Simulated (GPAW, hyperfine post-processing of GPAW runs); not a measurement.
# MgMnO3: isotropic lines and sites in a paramagnetic 17O spectrum

Calculated values: DFT, revPBE+U, plane-wave PAW, GPAW setups, collinear spin, scalar-relativistic (GPAW), contact and point-dipole shifts scaled to 320 K with Θ = 0 K (a pure Curie law); spin-only moments, above the ordering temperature.

```xyz
10
Lattice="2.4671 1.4244 4.5653 -2.4671 1.4244 4.5653 0.0000 -2.8488 4.5653" Properties=species:S:1:pos:R:3 pbc="T T T"
Mn    0.0000    0.0000    4.6920
Mn    0.0000    0.0000    9.0039
Mg    0.0000    0.0000    1.9322
Mg    0.0000    0.0000   11.7636
O    -0.6696    1.5036    5.6532
O     1.6370   -0.1719    5.6532
O    -0.9674   -1.3317    5.6532
O     0.9674    1.3317    8.0426
O    -1.6370    0.1719    8.0426
O     0.6696   -1.5036    8.0426
```

17O MAS at 4.7 T (27.1 MHz), 62.5 kHz, 320 K; contact and dipolar shift alone, no orbital or quadrupolar part; lines under 1.5 % of the strongest are left out. Lines of the NMR spectrum (strongest = 100):

| position (ppm) | intensity |
| --- | --- |
| -2256.4 | 2.2 |
| 46.6 | 8.8 |
| 2349.6 | 100 |
| 4652.5 | 11 |

Q: Find the isotropic shifts among the lines and assign them to the O sites.

Sidebands are spaced by 2303 ppm (the spinning rate over the resonance of 27.1 MHz). An isotropic line need not be the tallest: it is the area-weighted centre of its own family of sidebands, and the one that stays put when the rate is changed. Isotropic shifts: 2350 ppm for atom 5 and the 5 atoms equivalent to it (bonded to 2 Mn at 1.91 to 1.93 Å), reduced anisotropy -2652 ppm.

The run (GPAW, SCF, revPBE+U, spin-polarised, MgMnO3, 10 atoms, k-mesh 5×5×5, cutoff 500 eV) took 60 s on 4 MPI ranks of Arm Neoverse V2, shared host.

[Logs are printed without paths, hosts, clocks, repeated set-up lines and the standing remarks that a program may print on its own settings, such as how far it seeks lower states.]

[Hosts, paths, dates, database ids (printed as entryN), source tags and the programs' standing remarks are cut or masked in the printed files.]
